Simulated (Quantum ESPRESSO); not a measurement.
# NaMgF3 (Neighborite): pressure against volume, fitted and tested on a withheld row

The database entry behind the starting cell lists a temperature of 1273 K, so it need not match the best structure at ambient conditions.

System: NaMgF3 (Neighborite), 1 Na, 1 Mg and 3 F in the cell, space group Pm-3m. From the study “NaMgF3 (Neighborite): zone-centre phonons”.

Method: DFT LDA, scalar-relativistic, plane waves, PseudoDojo norm-conserving pseudopotentials (Quantum ESPRESSO 7.5). Settings shared by all rows: cutoff 97 Ry, 8×8×8 k-mesh, fixed occupations, SCF threshold 1.00e-12 Ry.

Each row is one run; the cell is scaled evenly and the fractional positions agree within 0.0002.

Computed values, one withheld (times on 4 MPI ranks of Arm Neoverse V2, shared host):

| volume (Å³/atom) | pressure (GPa) | time |
| --- | --- | --- |
| 10.56 | 6.05 | 17 s |
| 10.897 | 2.77 | 16 s |
| 11.234 | ? | 17 s |
| 11.571 | -2.38 | 16 s |
| 11.908 | -4.40 | 16 s |

Q: What pressure should the row at volume = 11.234 Å³/atom hold? Fit a suitable law to the other rows.

**Law.** The bulk modulus is B = −dP/d ln V, and it changes with volume, so the pressure is fitted as a parabola in u = ln(V/11.234). In symbols, P = c0 + c1 u + c2 u², with pressure in GPa.

**Fit.** Least squares on 4 rows gives c0 = -0.015154, c1 = -86.1682 and c2 = 189.746.

| volume (Å³/atom) | u | computed | fit | computed − fit |
| --- | --- | --- | --- | --- |
| 10.56 | -0.061872 | 6.05 | 6.043 | 0.007 |
| 10.897 | -0.030457 | 2.77 | 2.785 | -0.015 |
| 11.571 | 0.029557 | -2.38 | -2.396 | 0.016 |
| 11.908 | 0.058266 | -4.40 | -4.392 | -0.008 |

At V = 11.234, where u = 0, the slope gives B = −dP/d ln V = 86.2 GPa. The fit crosses zero pressure at u = -1.8e-4, V = 11.23 Å³/atom.

**Prediction.** At volume = 11.234 Å³/atom, u = 0, so the law predicts -0.015 GPa. The computed value is -0.01 GPa, within one unit of its last digit of the prediction. The row lies between fitted rows, so this is an interpolation.

[Hosts, paths, dates, database ids (printed as entryN), source tags and the programs' standing remarks are cut or masked in the printed files.]
